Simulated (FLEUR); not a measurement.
# How the basis cutoff moves the magnetism of CeIn3

Wanted: the cheapest choice of the basis cutoff that holds the magnetic results of CeIn3.

Main program and level: FLEUR MaX-R8.1; PBE with U = 6.7 eV, J = 0.7 eV on Ce f; all-electron FLAPW, Dirac cores, scalar-relativistic bands.

### Step 1. The starting structure

Symmetry: Pm-3m, No. 221, cubic system. Conventional cell: a = 4.691 Å, b = 4.691 Å, c = 4.691 Å, α = 90.00°, β = 90.00°, γ = 90.00°. Ce has 12 In at 3.32 Å nearest. Nearest to In lie 4 Ce at 3.32 Å and 8 In at 3.32 Å. Farther neighbours are not listed.

Coordinates:

```cif
data_structure
_symmetry_space_group_name_H-M 'Pm-3m'
_symmetry_Int_Tables_number 221
_cell_length_a 4.6907
_cell_length_b 4.6907
_cell_length_c 4.6907
_cell_angle_alpha 90.000
_cell_angle_beta 90.000
_cell_angle_gamma 90.000
_cell_volume 103.21
loop_
_atom_site_label
_atom_site_type_symbol
_atom_site_symmetry_multiplicity
_atom_site_Wyckoff_symbol
_atom_site_fract_x
_atom_site_fract_y
_atom_site_fract_z
_atom_site_occupancy
Ce1 Ce 1 a 0.00000 0.00000 0.00000 1
In1 In 3 c 0.00000 0.50000 0.50000 1
```

### Step 2. Rung 1 (Kmax 2.16 1/bohr), start ferro +

The ladder starts at a small basis and climbs, to see from where on the results stand still.

The file n_mmp_mat seeds the f occupations with whole cubic orbitals by Hund's first rule, so that the U acts from the first pass. inpgen writes inp.xml from crystal.txt; cutoffs, mixing, functional, smearing and local orbitals are then set in the file. The k list default-1 (kpts.xml, not shown) is a Γ-centred 6×6×6 mesh; where the ranks do not divide the number of points, some are split in two of half the weight.

The input, inp.xml:

```
<?xml version="1.0" encoding="UTF-8" standalone="no"?>
<fleurInput fleurInputVersion="0.39">
   <comment>
      CeIn3
   </comment>
   <calculationSetup>
      <cutoffs Kmax="2.16" Gmax="6.5" GmaxXC="6.5" numbands="0"/>
      <scfLoop itmax="130" minDistance="0.0001" maxIterBroyd="15" imix="Anderson" alpha="0.05" precondParam="0.0" spinf="2.0" sdNocoIR="T"/>
      <coreElectrons ctail="T" frcor="F" kcrel="0" coretail_lmax="0"/>
      <xcFunctional name="pbe" relativisticCorrections="F"/>
      <magnetism jspins="2"/>
      <soc l_soc="F" theta="0.0" phi="0.0" spav="F"/>
      <expertModes spex="0" secvar="F"/>
      <geometryOptimization l_f="F" forcealpha="1.0" forcemix="BFGS" epsdisp="0.00001" epsforce="0.00001"/>
      <ldaU l_linMix="F" mixParam="0.05" spinf="1.0"/>
   </calculationSetup>
   <cell>
      <bzIntegration valenceElectrons="51.0" mode="hist" fermiSmearingEnergy="0.00183747">
         <kPointListSelection listName="default-1"/>
         <xi:include xmlns:xi="http://www.w3.org/2001/XInclude" href="kpts.xml"> </xi:include>
      </bzIntegration>
      <xi:include xmlns:xi="http://www.w3.org/2001/XInclude" href="sym.xml"> </xi:include>
      <bulkLattice scale="1.0">
         <bravaisMatrix>
            <row-1>    8.8642139217062041     0.0000000000000000     0.0000000000000000</row-1>
            <row-2>    0.0000000000000000     8.8642139217062041     0.0000000000000000</row-2>
            <row-3>    0.0000000000000000     0.0000000000000000     8.8642139217062041</row-3>
         </bravaisMatrix>
      </bulkLattice>
   </cell>
   <atomSpecies>
      <species name="Cerium (Ce1.000" element="Ce" atomicNumber="58">
         <mtSphere radius="2.8" gridPoints="925" logIncrement="0.014"/>
         <atomicCutoffs lmax="10" lnonsphr="8"/>
         <electronConfig flipSpins="F">
            <coreConfig>(1s1/2) (2s1/2) (2p1/2) (2p3/2) (3s1/2) (3p1/2) (3p3/2) (4s1/2) (3d3/2) (3d5/2) (4p1/2) (4p3/2) (4d3/2) (4d5/2)</coreConfig>
            <valenceConfig>(5s1/2) (5p1/2) (5p3/2) (6s1/2) (5d3/2) (5d5/2) (4f5/2) (4f7/2)</valenceConfig>
            <stateOccupation state="(5d3/2)" spinUp="0.2" spinDown="0.2"/>
            <stateOccupation state="(5d5/2)" spinUp="0.3" spinDown="0.3"/>
            <stateOccupation state="(4f5/2)" spinUp="0.4285714285714" spinDown="0.0"/>
            <stateOccupation state="(4f7/2)" spinUp="0.5714285714286" spinDown="0.0"/>
         </electronConfig>
         <energyParameters s="6" p="6" d="5" f="4"/>
         <ldaU l="3" U="6.7" J="0.7" l_amf="F"/>
         <lo type="SCLO" l="0" n="5" eDeriv="0"/>
         <lo type="SCLO" l="1" n="5" eDeriv="0"/>
      </species>
      <species name="Indium (In)" element="In" atomicNumber="49">
         <mtSphere radius="2.8" gridPoints="925" logIncrement="0.014"/>
         <atomicCutoffs lmax="10" lnonsphr="8"/>
         <electronConfig flipSpins="F">
            <coreConfig>(1s1/2) (2s1/2) (2p1/2) (2p3/2) (3s1/2) (3p1/2) (3p3/2) (4s1/2) (3d3/2) (3d5/2) (4p1/2) (4p3/2)</coreConfig>
            <valenceConfig>(5s1/2) (4d3/2) (4d5/2) (5p1/2) (5p3/2)</valenceConfig>
            <stateOccupation state="(5p1/2)" spinUp="0.166667" spinDown="0.166667"/>
            <stateOccupation state="(5p3/2)" spinUp="0.333333" spinDown="0.333333"/>
         </electronConfig>
         <energyParameters s="5" p="5" d="5" f="4"/>
         <lo type="SCLO" l="2" n="4" eDeriv="0"/>
      </species>
   </atomSpecies>
   <atomGroups>
      <atomGroup species="Cerium (Ce1.000">
         <relPos label="                   1">.0000000000 .0000000000 .0000000000</relPos>
         <force calculate="T" relaxXYZ="TTT"/>
      </atomGroup>
      <atomGroup species="Indium (In)">
         <relPos label="                   2">.0000000000 1.000/2.000 1.000/2.000</relPos>
         <relPos label="                   3">1.000/2.000 .0000000000 1.000/2.000</relPos>
         <relPos label="                   4">1.000/2.000 1.000/2.000 .0000000000</relPos>
         <force calculate="T" relaxXYZ="TTT"/>
      </atomGroup>
   </atomGroups>
   <output dos="F" band="F" slice="F">
      <bandDOS minEnergy="-.5*Htr" maxEnergy="0.5*Htr" sigma="0.015" storeEVData="T"/>
      <plotting iplot="0" polar="F">
         <plot TwoD="T" vec1="  1.0  0.0  0.0" vec2="  0.0  1.0  0.0" vec3="  0.0  0.0  1.0" zero="  0.0  0.0  0.0" file="plot"/>
      </plotting>
      <moessbauerParams electricFieldGradient="F" isomerShift="F" coreHyperfine="F" valenceHyperfine="F"/>
   </output>
</fleurInput>
```

The input, crystal.txt:

```
CeIn3
&input film=F cartesian=F /
4.69074000000  0.00000000000  0.00000000000
0.00000000000  4.69074000000  0.00000000000
0.00000000000  0.00000000000  4.69074000000
1.8897261246
1.0 1.0 1.0

4
58 0.00000000000  0.00000000000  0.00000000000 : 1.000
49 0.00000000000  0.50000000000  0.50000000000
49 0.50000000000  0.00000000000  0.50000000000
49 0.50000000000  0.50000000000  0.00000000000

&kpt div1=6 div2=6 div3=6 gamma=T /
```

Command:

```console
OMP_NUM_THREADS=1 inpgen -f crystal.txt > inpgen.log  # inp.xml is then edited as shown
OMP_NUM_THREADS=1 mpirun -n 4 fleur_MPI > fleur.log
```

Log:

```text
Welcome to FLEUR        (www.flapw.de)
      MaX-Release 8.1          (www.max-centre.eu)

 ========== k-point set info ==========
 Selected k-point list: default-1
 k-point list type: mesh
 6 x 6 x 6
 Number of k points: 20

 ------------Calculation Setup---------------------------
 Number of MPI-tasks      :            4
 Number of PE/node        :            4
 Number of OMP-threads    :            1
 k-points in parallel     :            4
 pe's per k-point         :            1
 No of k-point loops      :            5
 Eigenvalue solver        :       lapack
 Number of basis functions:          176
 Approximate size of matrices (H+S) per k-point:         0.000 GB
 --------------------------------------------------------
 Iteration:     1   Distance:      11.80726552 me/bohr^3
 Iteration:     2   Distance:      11.20959114 me/bohr^3
 Iteration:     3   Distance:       3.06231080 me/bohr^3
 Iteration:     4   Distance:       2.57513469 me/bohr^3
 Iteration:     5   Distance:       0.81969163 me/bohr^3
 Iteration:     6   Distance:       0.24855872 me/bohr^3
 Iteration:     7   Distance:       0.23213168 me/bohr^3
 Iteration:     8   Distance:       0.04117085 me/bohr^3
 Iteration:     9   Distance:       0.03437726 me/bohr^3
 Iteration:    10   Distance:       0.00897883 me/bohr^3
 Iteration:    11   Distance:       0.00539765 me/bohr^3
 Iteration:    12   Distance:       0.00427332 me/bohr^3
 Iteration:    13   Distance:       0.00074577 me/bohr^3
 Iteration:    14   Distance:       0.00019049 me/bohr^3
 Iteration:    15   Distance:       0.00009484 me/bohr^3

 ********************************************************************
 Run finished successfully
 Stop message:
   all done
 ********************************************************************

--- out.xml (last complete iteration) ---
<iteration numberForCurrentRun="   15" overallNumber="   15">
         [... left out ...]
         <bandgap value="0.0108601415" units="eV"/>
         <sumValenceSingleParticleEnergies value="-10.3961424705" units="Htr"/>
         <FermiEnergy value="0.2504770027" units="Htr"/>
         <valenceDensity>
            <mtCharges spin="1">
               <mtCharge atomType="1" total="5.2906515" s="1.0322088" p="2.8536455" d="0.4772835" f="0.9253064"/>
               <mtCharge atomType="2" total="5.8709649" s="0.5245605" p="0.4019890" d="4.9333145" f="0.0079289"/>
            </mtCharges>
            <mtCharges spin="2">
               <mtCharge atomType="1" total="4.3312477" s="1.0300229" p="2.8497132" d="0.4261553" f="0.0234081"/>
               <mtCharge atomType="2" total="5.8734829" s="0.5286685" p="0.4030115" d="4.9324976" f="0.0072133"/>
            </mtCharges>
            <spinDependentCharge spin="1" total="26.0336593" interstitial="3.1301132" mtSpheres="22.9035461"/>
            <spinDependentCharge spin="2" total="24.9663407" interstitial="3.0146444" mtSpheres="21.9516963"/>
            <totalCharge value="51.0000000000"/>
         </valenceDensity>
         [... left out ...]
         <magneticMomentsInMTSpheres units="muBohr">
            <globalMagMoment atomType="1" vec="0.00000   0.00000   0.95940"/>
            <localMagMoment atomType="1" vec="0.00000   0.00000   0.95940"/>
            <globalMagMoment atomType="2" vec="0.00000   0.00000  -0.00252"/>
            <localMagMoment atomType="2" vec="0.00000   0.00000  -0.00252"/>
         </magneticMomentsInMTSpheres>
         [... left out ...]
         <totalEnergy value="   -26515.0389658841" units="Htr">
            <sumOfEigenvalues value="   -16093.0810814214">
               <coreElectrons value="-16082.6849389509"/>
               <valenceElectrons value="-10.3961424705"/>
            </sumOfEigenvalues>
            <densityCoulombPotentialIntegral value="-43251.9830135166"/>
            <densityEffectivePotentialIntegral value="-44153.5062412631"/>
            <chargeDenXCDenIntegral value="-690.6914239908"/>
            <FockExchangeEnergyValence value="0.0000000000"/>
            <FockExchangeEnergyCore value="0.0000000000"/>
         [... left out ...]
            <dftUCorrection value="-0.0895402317"/>
            <tkbTimesEntropy value="0.0004231054"/>
            <freeEnergy value="-26515.0393889895"/>
            <extrapolationTo0K value="-26515.0391774368"/>
         </totalEnergy>
         [... left out ...]
         <ldaUDensityMatrixConvergence>
            <distance spin="1" distance="0.000001"/>
            <distance spin="2" distance="0.000000"/>
         </ldaUDensityMatrixConvergence>
         <densityConvergence units="me/bohr^3">
            <chargeDensity spin="1" distance="0.0000478790"/>
            <chargeDensity spin="2" distance="0.0000656239"/>
            <overallChargeDensity distance="0.0000948447"/>
            <spinDensity distance="0.0000648250"/>
         </densityConvergence>
      </iteration>
```

It took 18 s on 4 MPI ranks of Arm Neoverse N1, shared host; peak memory 0.25 GiB.

Spin moment in the muffin-tin sphere by atom:

```csv
atom,spin moment in the muffin-tin sphere (μB)
Ce1,0.959
In2,-0.003
In3,-0.003
In4,-0.003
```

This step gave:

- free energy: -721510.9781 eV
- program's band gap on this mesh (in a metal only a level spacing): 0.01086 eV
- magnetization: 1.067 μB
- final state: ferromagnetic

After 15 cycles the largest moment stands at 0.959 μB.

### Step 3. Rung 2 (Kmax 2.7 1/bohr), start ferro +

Changes to inp.xml since step 2:

```diff
@@ -6,3 +6,3 @@
    <calculationSetup>
-      <cutoffs Kmax="2.16" Gmax="6.5" GmaxXC="6.5" numbands="0"/>
+      <cutoffs Kmax="2.7" Gmax="8.1" GmaxXC="8.1" numbands="0"/>
       <scfLoop itmax="130" minDistance="0.0001" maxIterBroyd="15" imix="Anderson" alpha="0.05" precondParam="0.0" spinf="2.0" sdNocoIR="T"/>
```

crystal.txt is that of step 2.

Log:

```text
[banner, memory and clock lines left out]
Welcome to FLEUR        (www.flapw.de)
      MaX-Release 8.1          (www.max-centre.eu)

 ========== k-point set info ==========
 Selected k-point list: default-1
 k-point list type: mesh
 6 x 6 x 6
 Number of k points: 20

 [... set-up left out ...]
 Iteration:     1   Distance:      12.72753477 me/bohr^3
 Iteration:     2   Distance:      12.03953190 me/bohr^3
 Iteration:     3   Distance:       4.20459771 me/bohr^3
 Iteration:     4   Distance:       1.52482446 me/bohr^3
 Iteration:     5   Distance:       0.81140915 me/bohr^3
 Iteration:     6   Distance:       0.26944210 me/bohr^3
 Iteration:     7   Distance:       0.16186540 me/bohr^3
 Iteration:     8   Distance:       0.04146178 me/bohr^3
 Iteration:     9   Distance:       0.03575411 me/bohr^3
 Iteration:    10   Distance:       0.01303234 me/bohr^3
 Iteration:    11   Distance:       0.00368865 me/bohr^3
 Iteration:    12   Distance:       0.00321727 me/bohr^3
 Iteration:    13   Distance:       0.00074567 me/bohr^3
 Iteration:    14   Distance:       0.00007951 me/bohr^3

 ********************************************************************
 Run finished successfully
 Stop message:
   all done
 ********************************************************************

--- out.xml (last complete iteration) ---
<iteration numberForCurrentRun="   14" overallNumber="   14">
         [... left out ...]
         <bandgap value="0.0947963038" units="eV"/>
         <sumValenceSingleParticleEnergies value="-9.7586085628" units="Htr"/>
         <FermiEnergy value="0.2702411035" units="Htr"/>
         [... left out ...]
         <magneticMomentsInMTSpheres units="muBohr">
            <globalMagMoment atomType="1" vec="0.00000   0.00000   1.01695"/>
            <globalMagMoment atomType="2" vec="0.00000   0.00000  -0.00150"/>
         </magneticMomentsInMTSpheres>
         [... left out ...]
         <totalEnergy value="   -26515.2986365135" units="Htr">
            <sumOfEigenvalues value="   -16090.7513165100">
               <coreElectrons value="-16080.9927079472"/>
               <valenceElectrons value="-9.7586085628"/>
            </sumOfEigenvalues>
         [... left out ...]
            <freeEnergy value="-26515.2990826347"/>
            <extrapolationTo0K value="-26515.2988595741"/>
         </totalEnergy>
         [... left out ...]
         <ldaUDensityMatrixConvergence>
            <distance spin="1" distance="0.000002"/>
            <distance spin="2" distance="0.000000"/>
         </ldaUDensityMatrixConvergence>
         <densityConvergence units="me/bohr^3">
            <chargeDensity spin="1" distance="0.0000558847"/>
            <chargeDensity spin="2" distance="0.0000564623"/>
            <overallChargeDensity distance="0.0000795114"/>
            <spinDensity distance="0.0000793734"/>
         </densityConvergence>
      </iteration>
```

It took 23 s on 4 MPI ranks; peak memory 0.26 GiB; 91 s of CPU time.

Spin moment in the muffin-tin sphere by atom:

```csv
atom,spin moment in the muffin-tin sphere (μB)
Ce1,1.02
In2,0.00
In3,0.00
In4,0.00
```

This step gave:

```yaml
free_energy: -721518.0448 eV
program_s_band_gap_on_this_mesh_in_a_metal_only_a_level_spacing: 0.09480 eV
magnetization: 1.062 μB
final_state: ferromagnetic
```

The largest moment moves by +0.06 μB from rung 1, at 1.2 times its CPU time.

### Step 4. Rung 3 (Kmax 3.24 1/bohr), start ferro +

Changes to inp.xml since step 3:

```diff
@@ -6,3 +6,3 @@
    <calculationSetup>
-      <cutoffs Kmax="2.7" Gmax="8.1" GmaxXC="8.1" numbands="0"/>
+      <cutoffs Kmax="3.24" Gmax="9.7" GmaxXC="9.7" numbands="0"/>
       <scfLoop itmax="130" minDistance="0.0001" maxIterBroyd="15" imix="Anderson" alpha="0.05" precondParam="0.0" spinf="2.0" sdNocoIR="T"/>
```

crystal.txt is that of step 3.

Log:

```text
[banner, memory and clock lines left out]
Welcome to FLEUR        (www.flapw.de)
      MaX-Release 8.1          (www.max-centre.eu)

 ========== k-point set info ==========
 Selected k-point list: default-1
 k-point list type: mesh
 6 x 6 x 6
 Number of k points: 20

 [... set-up left out ...]
 Iteration:     1   Distance:      13.03561435 me/bohr^3
 Iteration:     2   Distance:      12.30812301 me/bohr^3
 Iteration:     3   Distance:       4.77672322 me/bohr^3
 Iteration:     4   Distance:       1.75007491 me/bohr^3
 Iteration:     5   Distance:       0.78397241 me/bohr^3
[...]
[... left out ...]
            <freeEnergy value="-26515.3271855507"/>
            <extrapolationTo0K value="-26515.3269594724"/>
         </totalEnergy>
         [... left out ...]
         <ldaUDensityMatrixConvergence>
            <distance spin="1" distance="0.000003"/>
            <distance spin="2" distance="0.000000"/>
         </ldaUDensityMatrixConvergence>
         <densityConvergence units="me/bohr^3">
            <chargeDensity spin="1" distance="0.0000509885"/>
            <chargeDensity spin="2" distance="0.0000437405"/>
            <overallChargeDensity distance="0.0000738947"/>
            <spinDensity distance="0.0000597133"/>
         </densityConvergence>
      </iteration>
```

Elapsed: 39 s, on 4 MPI ranks; peak memory 0.25 GiB; 2.6 min of CPU time.

This step gave:

```yaml
free_energy: -721518.8095 eV
program_s_band_gap_on_this_mesh_in_a_metal_only_a_level_spacing: 0.09392 eV
magnetization: 1.059 μB
final_state: ferromagnetic
largest_moment: 1.020 μB
```

The largest moment is that of rung 2, at 1.7 times its CPU time.

### Step 5. Rung 4 (Kmax 3.78 1/bohr), start ferro +

Changes to inp.xml since step 4:

```diff
@@ -6,3 +6,3 @@
    <calculationSetup>
-      <cutoffs Kmax="3.24" Gmax="9.7" GmaxXC="9.7" numbands="0"/>
+      <cutoffs Kmax="3.78" Gmax="11.3" GmaxXC="11.3" numbands="0"/>
       <scfLoop itmax="130" minDistance="0.0001" maxIterBroyd="15" imix="Anderson" alpha="0.05" precondParam="0.0" spinf="2.0" sdNocoIR="T"/>
```

crystal.txt is that of step 4.

Log:

```text
[banner, memory and clock lines left out]
Welcome to FLEUR        (www.flapw.de)
      MaX-Release 8.1          (www.max-centre.eu)

 ========== k-point set info ==========
 Selected k-point list: default-1
 k-point list type: mesh
 6 x 6 x 6
 Number of k points: 20

 [... set-up left out ...]
 Iteration:     1   Distance:      13.10792972 me/bohr^3
 Iteration:     2   Distance:      12.37107135 me/bohr^3
 Iteration:     3   Distance:       4.88973486 me/bohr^3
 Iteration:     4   Distance:       1.79433073 me/bohr^3
 Iteration:     5   Distance:       0.78150521 me/bohr^3
[...]
[... left out ...]
            <freeEnergy value="-26515.3301780059"/>
            <extrapolationTo0K value="-26515.3299514827"/>
         </totalEnergy>
         [... left out ...]
         <ldaUDensityMatrixConvergence>
            <distance spin="1" distance="0.000003"/>
            <distance spin="2" distance="0.000000"/>
         </ldaUDensityMatrixConvergence>
         <densityConvergence units="me/bohr^3">
            <chargeDensity spin="1" distance="0.0000539352"/>
            <chargeDensity spin="2" distance="0.0000450412"/>
            <overallChargeDensity distance="0.0000769781"/>
            <spinDensity distance="0.0000628474"/>
         </densityConvergence>
      </iteration>
```

Wall time 68 s (4 MPI ranks); peak memory 0.3 GiB; 4.5 min of CPU time.

This step gave:

```yaml
free_energy: -721518.8909 eV
program_s_band_gap_on_this_mesh_in_a_metal_only_a_level_spacing: 0.09378 eV
magnetization: 1.059 μB
final_state: ferromagnetic
largest_moment: 1.020 μB
```

The largest moment is that of rung 3, at 1.8 times its CPU time.

(Part 1 of 2 ends here.)

[Logs and program files are shortened in this print: banners, set-up blocks, solver, clock and traceback lines can be left out without a mark of their own.]

[Logs are printed without paths, hosts, clocks, repeated set-up lines and the standing remarks that a program may print on its own settings, such as how far it seeks lower states.]

[Hosts, paths, dates, database ids (printed as entryN), source tags and the programs' standing remarks are cut or masked in the printed files.]

[Where a cell is said to come from a database of computed structures, the database is the Materials Project.]
